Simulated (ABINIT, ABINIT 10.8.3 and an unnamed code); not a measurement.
## Excitons of AlHO2 (Pmn2_1) on ever denser meshes

Aim: follow the lowest exciton of AlHO2 (Pmn2_1) as the mesh is refined.

Program: ABINIT 10.8.3 and the unnamed code. Level of theory: LDA and many-body steps on it, plane waves. Results are calculated unless marked as measured.

**1. The structure**

Symmetry: Pmn2_1, No. 31, orthorhombic system. The conventional cell has a = 2.832 Å, b = 4.224 Å, c = 4.712 Å, α = 90.00°, β = 90.00°, γ = 90.00°. Al has 6 O at 1.86 to 2.03 Å nearest. H has 1 O at 1.05 Å nearest. Nearest to O lie 1 H at 1.50 Å and 3 Al at 1.86 to 1.88 Å. O has 1 H at 1.05 Å and 3 Al at 1.96 to 2.03 Å nearest. Farther neighbours and most contacts between anions are not listed.

The cell and positions come from the Crystallography Open Database and are kept as given unless a step says otherwise.

**2. Empty states on the mesh, 4×2×2 mesh, 47 bands**

This step: ABINIT 10.8.3; DFT, LDA, plane waves, norm-conserving pseudopotentials.

The sums over transitions need many empty states on a uniform mesh; this step solves for them.

The input, run.abi:

```
acell 3*1.0 Angstrom
rprim 
  2.832030000000 0.000000000000 0.000000000000
  0.000000000000 4.224170000000 0.000000000000
  0.000000000000 0.000000000000 4.712470000000
ntypat 3
znucl 13 1 8
natom 8
typat 1 1 2 2 3 3 3 3
xred 
  0.000000000000 0.725100000000 -0.000000000000
  0.500000000000 0.274900000000 0.500000000000
  0.000000000000 0.800200000000 0.483400000000
  0.500000000000 0.199800000000 0.983400000000
  0.000000000000 0.501300000000 0.656000000000
  0.500000000000 0.498700000000 0.156000000000
  0.000000000000 0.000800000000 0.353000000000
  0.500000000000 0.999200000000 0.853000000000
pp_dirpath "pseudos"
pseudos "Al.upf, H.upf, O.upf"
ecut 36
ngkpt 4 2 2
nshiftk 1
shiftk 0 0 0
kptopt 1
chksymbreak 0
iscf -2
irdden 1
istwfk *1
nband 47
nbdbuf 4
tolwfr 1e-09
nstep 60
prtvol 0
indata_prefix "in"
outdata_prefix "out"
tmpdata_prefix "tmp"
```

Launch:

```sh
$ OMP_NUM_THREADS=1 mpirun -n 4 abinit run.abi > log
```

Numbers of over 12 decimals in the logs are rounded to 6 here.

What it wrote:

```text
.Version 10.8.3 of ABINIT. v10.8.2 released Aug 2026.

 Symmetries : space group Pm n 2_1 (# 31); Bravais oP (primitive ortho.)
[... echo of the input left out ...]
== DATASET  1 ==================================================================
-   mpi_nproc: 4, omp_nthreads: 1 (-1 if OMP is not activated)

--- !DatasetInfo
iteration_state: {dtset: 1, }
dimensions: {natom: 8, nkpt: 12, mband: 47, nsppol: 1, nspinor: 1, nspden: 1, mpw: 3944, }
cutoff_energies: {ecut:  36.0, pawecutdg:  -1.0, }
[...]
0.71394    0.74503    0.75130    0.80647    0.82992    0.85848    0.87668    0.87909
   0.88007    0.92782    1.01715    1.03747    1.04562    1.06650    1.07348    1.13094
   1.13187    1.15272    1.22743    1.22900    1.27722    1.30605    1.40209
 prteigrs : prtvol=0 or 1, do not print more k-points.

== END DATASET(S) ==============================================================
================================================================================

 -outvars: echo values of variables after computation  --------
            nband          47
             nkpt          12
          spgroup          31
 [... the other variables as echoed above ...]

 Calculation completed.
```

It took 21 s on 4 MPI ranks of Intel Xeon Platinum 8259CL at 2.50GHz (Skylake/Cascade Lake), shared host; peak memory 0.32 GiB; 84 s of CPU time.

Numbers from this step:

- gap: 6.012 eV
- k of the valence top: 0, 0, 0
- k of the conduction bottom: 0, 0, 0
- least direct gap: 6.012 eV
- k points computed: 12
- lowest point of the top converged band, above the valence top: 28.56 eV

On this mesh the gap is 6.012 eV.

The density comes from a self-consistent run that is not shown.

**3. Screening, 4×2×2 mesh, 43 bands, screening to 98 eV**

The RPA dielectric matrix is built and inverted for each q.

This step: RPA screening on LDA, plane waves, norm-conserving pseudopotentials.

run.abi: that of step 2 with these lines changed.

```diff
@@ -26,10 +26,11 @@
 chksymbreak 0
-iscf -2
-irdden 1
 istwfk *1
-nband 47
-nbdbuf 4
-tolwfr 1e-09
-nstep 60
-prtvol 0
+occopt 1
+irdwfk 1
+optdriver 3
+nband 43
+ecuteps 3.6
+inclvkb 2
+awtr 1
+symchi 1
 indata_prefix "in"
```

What it wrote:

```text
.Version 10.8.3 of ABINIT. v10.8.2 released Aug 2026.

 Symmetries : space group Pm n 2_1 (# 31); Bravais oP (primitive ortho.)
[... echo of the input left out ...]
== DATASET  1 ==================================================================
-   mpi_nproc: 4, omp_nthreads: 1 (-1 if OMP is not activated)

--- !DatasetInfo
iteration_state: {dtset: 1, }
dimensions: {natom: 8, nkpt: 12, mband: 43, nsppol: 1, nspinor: 1, nspden: 1, mpw: 3944, }
cutoff_energies: {ecut:  36.0, pawecutdg:  -1.0, }
[...]
--------------------------------------------------------------------------------
[... chi0 elements left out ...]
 For q-point:  0.000010 0.000020 0.000030
  dielectric constant =   3.1429
  dielectric constant without local fields =   3.2734

  Average fulfillment of the sum rule on Im[epsilon] for q-point    1 :     31.85  [%]
[... wings left out ...]
  q-point number  2        q = ( 0.250000, 0.000000, 0.000000) [r.l.u.]
--------------------------------------------------------------------------------
[... chi0 elements left out ...]
  Average fulfillment of the sum rule on Im[epsilon] for q-point    2 :     44.16  [%]

 [... 10 further q-points ...]
```

Run time: 16 s. Hardware: 4 MPI ranks; peak memory 0.79 GiB; 65 s of CPU time.

This step gave:

```
ε∞ with local fields, on this mesh, along the program's q direction : 3.143
the same without local fields                                       : 3.273
plasma frequency                                                    : 27.98 eV
plane waves in the screening matrix                                 : 125
```

Local fields lower ε∞ by 4 %. On a Γ-centred mesh this coarse the value itself is usually too large, while a short band sum pulls it down.

**4. Self-energy, 4×2×2 mesh, 43 bands, screening to 98 eV**

The self-energy is evaluated for the states that the input lists, and the levels follow from it, in one-shot runs by the linearised quasiparticle equation.

This step: G0W0 on LDA, plane waves, norm-conserving pseudopotentials.

run.abi: that of step 3 with these lines changed.

```diff
@@ -29,8 +29,15 @@
 irdwfk 1
-optdriver 3
+optdriver 4
 nband 43
+gwcalctyp 0
+ecutsigx 36
+symsigma 1
+nkptgw 1
+kptgw 
+  0.0000000000 0.0000000000 0.0000000000
+bdgw 
+  15 18
 ecuteps 3.6
-inclvkb 2
-awtr 1
-symchi 1
+irdscr 1
+ppmodel 1
 indata_prefix "in"
```

What it wrote:

```text
.Version 10.8.3 of ABINIT. v10.8.2 released Aug 2026.

 Symmetries : space group Pm n 2_1 (# 31); Bravais oP (primitive ortho.)
[... echo of the input left out ...]
== DATASET  1 ==================================================================
-   mpi_nproc: 4, omp_nthreads: 1 (-1 if OMP is not activated)

--- !DatasetInfo
iteration_state: {dtset: 1, }
dimensions: {natom: 8, nkpt: 12, mband: 43, nsppol: 1, nspinor: 1, nspden: 1, mpw: 3944, }
cutoff_energies: {ecut:  36.0, pawecutdg:  -1.0, }
[...]
16   4.487 -20.268 -25.746   4.688   0.819  -0.222 -20.914  -0.647   3.841
       17  10.499 -14.157  -8.890  -3.033   0.858  -0.166 -12.241   1.916  12.415
       18  13.455 -10.364  -4.654  -3.209   0.873  -0.145  -8.180   2.185  15.639

== END DATASET(S) ==============================================================
================================================================================

 -outvars: echo values of variables after computation  --------
           etotal      0.0000000000E+00
            nband          43
             nkpt          12
          spgroup          31
 [... the other variables as echoed above ...]

 Calculation completed.
```

Run time: 4.2 s. Hardware: 4 MPI ranks; peak memory 0.62 GiB; 16 s of CPU time.

Numbers from this step:

- G0W0 gap on the points computed: 8.574 eV
- starting gap on the mesh: 6.012 eV
- k of the valence top: 0, 0, 0
- k of the conduction bottom: 0, 0, 0
- least direct G0W0 gap on the computed points: 8.574 eV

The gap on the mesh goes from 6.01 eV to 8.57 eV, a correction of +2.56 eV.

The gap opens by 2.562 eV; the next steps shift the empty bands rigidly by 2.562 eV.

**5. Excitons**

Optical absorption needs the electron-hole interaction, solved here in a basis of vertical transitions on the mesh.

This step: Bethe-Salpeter equation on LDA with a scissors shift, plane waves, norm-conserving pseudopotentials.

run.abi: that of step 4 with these lines changed.

```diff
@@ -29,15 +29,17 @@
 irdwfk 1
-optdriver 4
-nband 43
-gwcalctyp 0
-ecutsigx 36
-symsigma 1
-nkptgw 1
-kptgw 
-  0.0000000000 0.0000000000 0.0000000000
-bdgw 
-  15 18
+optdriver 99
+bs_calctype 1
+mbpt_sciss 2.562 eV
+bs_loband 7
+nband 22
+bs_exchange_term 1
+bs_coulomb_term 11
+bs_coupling 0
+bs_algorithm 1
+bs_freq_mesh 0 15 0.1 eV
+zcut 0.15 eV
 ecuteps 3.6
+ecutwfn 18
+inclvkb 2
 irdscr 1
-ppmodel 1
 indata_prefix "in"
```

What it wrote:

```text
.Version 10.8.3 of ABINIT. v10.8.2 released Aug 2026.

 Symmetries : space group Pm n 2_1 (# 31); Bravais oP (primitive ortho.)
[... echo of the input left out ...]
== DATASET  1 ==================================================================
-   mpi_nproc: 4, omp_nthreads: 1 (-1 if OMP is not activated)

--- !DatasetInfo
iteration_state: {dtset: 1, }
dimensions: {natom: 8, nkpt: 12, mband: 22, nsppol: 1, nspinor: 1, nspden: 1, mpw: 1414, }
cutoff_energies: {ecut:  18.0, pawecutdg:  -1.0, }
electrons: {nelect:   3.20000000E+01, charge:   0.00000000E+00, occopt:   1.00000000E+00, tsmear:   1.00000000E-02, }

 Exciton: Calculation of dielectric properties by solving the Bethe-Salpeter equation
 in frequency domain and reciprocal space on a transitions basis set.
 Based on a program developed by L. Reining, V. Olevano, F. Sottile,
 S. Albrecht, and G. Onida. Incorporated in ABINIT by M. Giantomassi.

.Using double precision arithmetic ; gwpc =  8

[... cell and pseudopotentials left out ...]
--------------------------------------------------------------------------------

 ==== K-mesh for the wavefunctions ====
 Number of points in the irreducible wedge :    12
[... list of points left out ...]
 Together with  4 symmetry operations and time-reversal symmetry
 yields    16 points in the full Brillouin Zone.

 ==== Q-mesh for the screening function ====
 Number of points in the irreducible wedge :    12
[... list of points left out ...]
 Together with  4 symmetry operations and time-reversal symmetry
 yields    16 points in the full Brillouin Zone.

 vcoul_init : cutoff-mode = AUXILIARY_FUNCTION
 q-points for optical limit:   1
     1)      0.000010    0.000020    0.000030
 setmesh: FFT mesh size selected  =    20x   25x   30
          total number of points  =        15000

 ==== Fundamental parameters for the solution of the Bethe-Salpeter equation: ====
 Algorithm: Direct diagonalization.
 Dimension of the v, W matrices,  npweps  = 125
 Cutoff for the wavefunctions,    npwwfn  = 1401
 Number of k-points in the IBZ,   nkibz   = 12
 Highest empty band included,     nband   = 22
 === Spin UP ===
 Number of resonant transitions          960
 Lowest occupied state                   7
 Highest occupied state                  16
 Lowest unoccupied state                 17
 Highest unoccupied state                22
 Minimum frequency [eV]           Emin    =   0.00
 Maximum frequency [eV]           Emax    =  15.00
 Frequency step [eV]              dE      =   0.10
 Lorentzian broadening [eV]       eta     =   0.15
 RPA L0 with KS energies and KS wavefunctions
 Scissors operator energy [eV] =          2.56
 Local fields effects (v term) included
 Excitonic effects (W term) included
 Full W_GG' included
 W is read from an external SCR file
 Resonant-only calculation (Hermitian case)

 Calculating epsilon_Macro(q-->0,w), along the following directions:
 q = (  0.851759  0.000000  0.000000) [r.l.u.]
 q = (  0.000000  1.270458  0.000000) [r.l.u.]
 q = (  0.000000  0.000000  1.417319) [r.l.u.]
 q = (  0.851759  0.000000  0.000000) [r.l.u.]
 q = (  0.000000  1.270458  0.000000) [r.l.u.]
 q = (  0.000000  0.000000  1.417319) [r.l.u.]
 Number of electrons calculated from density =   31.9617; Expected =   32.0000
 average of density, n =  0.084013
 r_s =    1.4164
 omega_plasma =   27.9594 [eV]

. Writing resonant excitonic Hamiltonian on file out_BSR; file size=   0.01 [Gb].
 Direct diagonalization of the resonant excitonic Hamiltonian, Matrix size= 960
. Using LAPACK sequential version.
 Excitonic eigenvalues in eV up to n=   32
   7.29223   7.49591   7.86916   8.32660   8.42942   9.07901   9.59782   9.66161
   9.77373   9.85391   9.87741   9.90666   9.98536  10.15894  10.22850  10.23094
  10.28907  10.34184  10.36606  10.40103  10.43202  10.47507  10.48680  10.58097
  10.60931  10.64332  10.70191  10.70608  10.74946  10.78949  10.79314  10.79506

 First excitonic eigenvalue=    7.29 [eV]
 Last  excitonic eigenvalue=   20.10 [eV]

 GW  direct gap       8.57  0.00 [eV]
 EXC direct gap       7.29  0.00 [eV]
 EXC binding energy   1.28  0.00 [eV]

 Excitonic eigenvalues up to the GW energy gap [eV]
  1 (  7.29  0.00)
  2 (  7.50  0.00)
  3 (  7.87  0.00)
  4 (  8.33  0.00)
  5 (  8.43  0.00)

 Macroscopic dielectric function:
 omega [eV] <KS_RPA_nlf>  <GW_RPA_nlf>  <BSE>
   0.0000   2.5385   0.0000   2.2467   0.0000   2.5539   0.0000
   0.1000   2.5387   0.0004   2.2468   0.0002   2.5540   0.0004
   0.2000   2.5391   0.0008   2.2470   0.0004   2.5544   0.0008
   0.3000   2.5398   0.0013   2.2473   0.0006   2.5551   0.0013
   0.4000   2.5408   0.0017   2.2478   0.0008   2.5561   0.0017
   0.5000   2.5421   0.0021   2.2485   0.0010   2.5574   0.0021
   0.6000   2.5436   0.0026   2.2492   0.0013   2.5589   0.0026
   0.7000   2.5455   0.0030   2.2501   0.0015   2.5608   0.0030
   0.8000   2.5476   0.0034   2.2512   0.0017   2.5629   0.0034
   0.9000   2.5501   0.0039   2.2524   0.0019   2.5653   0.0039

 Writing KS-RPA macroscopic dielectric function without local fields to file: out_RPA_NLF_MDF
 Writing GW-RPA macroscopic dielectric function without local fields to file: out_GW_NLF_MDF
 Writing EXC Macroscopic dielectric function to file: out_EXC_MDF

== END DATASET(S) ==============================================================
================================================================================

 -outvars: echo values of variables after computation  --------
           etotal      0.0000000000E+00
            nband          22
             nkpt          12
          spgroup          31
 [... the other variables as echoed above ...]

 Calculation completed.
```

Wall time 44 s (4 MPI ranks); peak memory 0.49 GiB; 2.9 min of CPU time.

Numbers from this step:

| Item | Value |
| --- | --- |
| direct gap of the transition levels | 8.574 eV |
| transitions in the window | 960 |
| first strong exciton (over a fiftieth of the strongest listed) | 7.292 eV |
| lowest state | 7.292 eV |
| binding of the lowest state below the direct gap | 1.282 eV |
| Coulomb term of one mesh cell | 1.347 eV |

The binding is 0.95 times the screened Coulomb term of one mesh cell (1.35 eV), so it is not shown settled.

The lowest state lies at 7.292 eV, 1.282 eV under the direct gap.

Lines within 3 meV are set at the lowest of them, and the highest group, which the list may cut short, is left out. Lines of the exciton spectrum (strongest = 100):

```
position (eV)  oscillator strength, relative
        7.292                             73
        7.496                             82
        7.869                             75
        8.327                            0.1
        8.429                            4.2
        9.079                            6.9
        9.598                             23
        9.662                            100
        9.774                             99
        9.854                            0.5
        9.877                            0.0
        9.907                            0.0
        9.985                            0.1
       10.159                             14
```

The ε₂ has structure finer than the step of the table below, so its rows give means over 0.5 eV, whole bins alone (the curve runs from 0 to 15 eV). Peaks (eV: height): BSE 7.50: 3.21, 9.70: 5.70, 10.30: 7.10, 11.40: 7.65; no electron-hole interaction 8.80: 1.44, 11.10: 2.11, 13.70: 6.44; Kohn-Sham, no shift 6.20: 1.44, 8.60: 2.03, 11.10: 6.49, 12.80: 5.42, 13.50: 4.08, 14.20: 3.24.

Mean over the three Cartesian directions of q; broadening 0.15 eV; transition window only. Limits: finite bands, cutoff and mesh; coarse k mesh; exciton not shown settled in the k mesh. ε₂ against photon energy; means over each step:

```
photon energy (eV)      BSE  no electron-hole interaction  Kohn-Sham, no shift
               0.5  0.00212                       0.00107              0.00214
               1.0  0.00432                       0.00213              0.00436
               1.5  0.00667                       0.00324              0.00676
               2.0  0.00926                       0.00442              0.00945
               2.5   0.0122                       0.00571               0.0126
               3.0   0.0158                       0.00712               0.0166
               3.5   0.0201                       0.00874               0.0218
               4.0   0.0257                        0.0106               0.0295
               4.5   0.0333                        0.0128               0.0423
               5.0   0.0444                        0.0156               0.0707
               5.5   0.0626                        0.0191                0.193
               6.0   0.0981                        0.0238                 1.07
               6.5    0.198                        0.0308                 1.04
               7.0    0.983                        0.0425                0.326
               7.5     2.70                        0.0675                0.210
               8.0     1.55                         0.162                0.387
               8.5    0.498                         0.947                 1.48
               9.0    0.683                          1.11                 1.31
               9.5     3.11                         0.392                 1.91
              10.0     4.34                         0.209                 1.95
              10.5     4.74                         0.343                 4.97
              11.0     4.08                          1.37                 5.88
              11.5     6.25                          1.28                 5.02
              12.0     4.03                          1.93                 4.58
              12.5     2.95                          1.79                 4.63
              13.0     2.86                          4.58                 4.10
              13.5     2.58                          5.93                 3.47
              14.0     2.85                          5.08                 2.84
              14.5     1.78                          4.65                 2.47
```

(Continued in part 2 of 3.)

[Paths, hosts, dates, memory and timing lines, banners, echoed tables and standing remarks are left out of the program output.]

[Logs are printed without paths, hosts, clocks, repeated set-up lines and the standing remarks that a program may print on its own settings, such as how far it seeks lower states.]

[Runs of the session that timed out or met a known fault of the program may be left out.]

[Hosts, paths, dates, database ids (printed as entryN), source tags and the programs' standing remarks are cut or masked in the printed files.]

[G0W0 gaps are taken among the corrected bands and points alone; a level outside them can change the order at an edge.]

[Where the unnamed code stands beside ABINIT at settings called matched, ABINIT's density can come from a denser mesh and the files from another edition; pairs whose starting gaps differed by over 0.03 eV were left out, so agreement reads better than it is.]
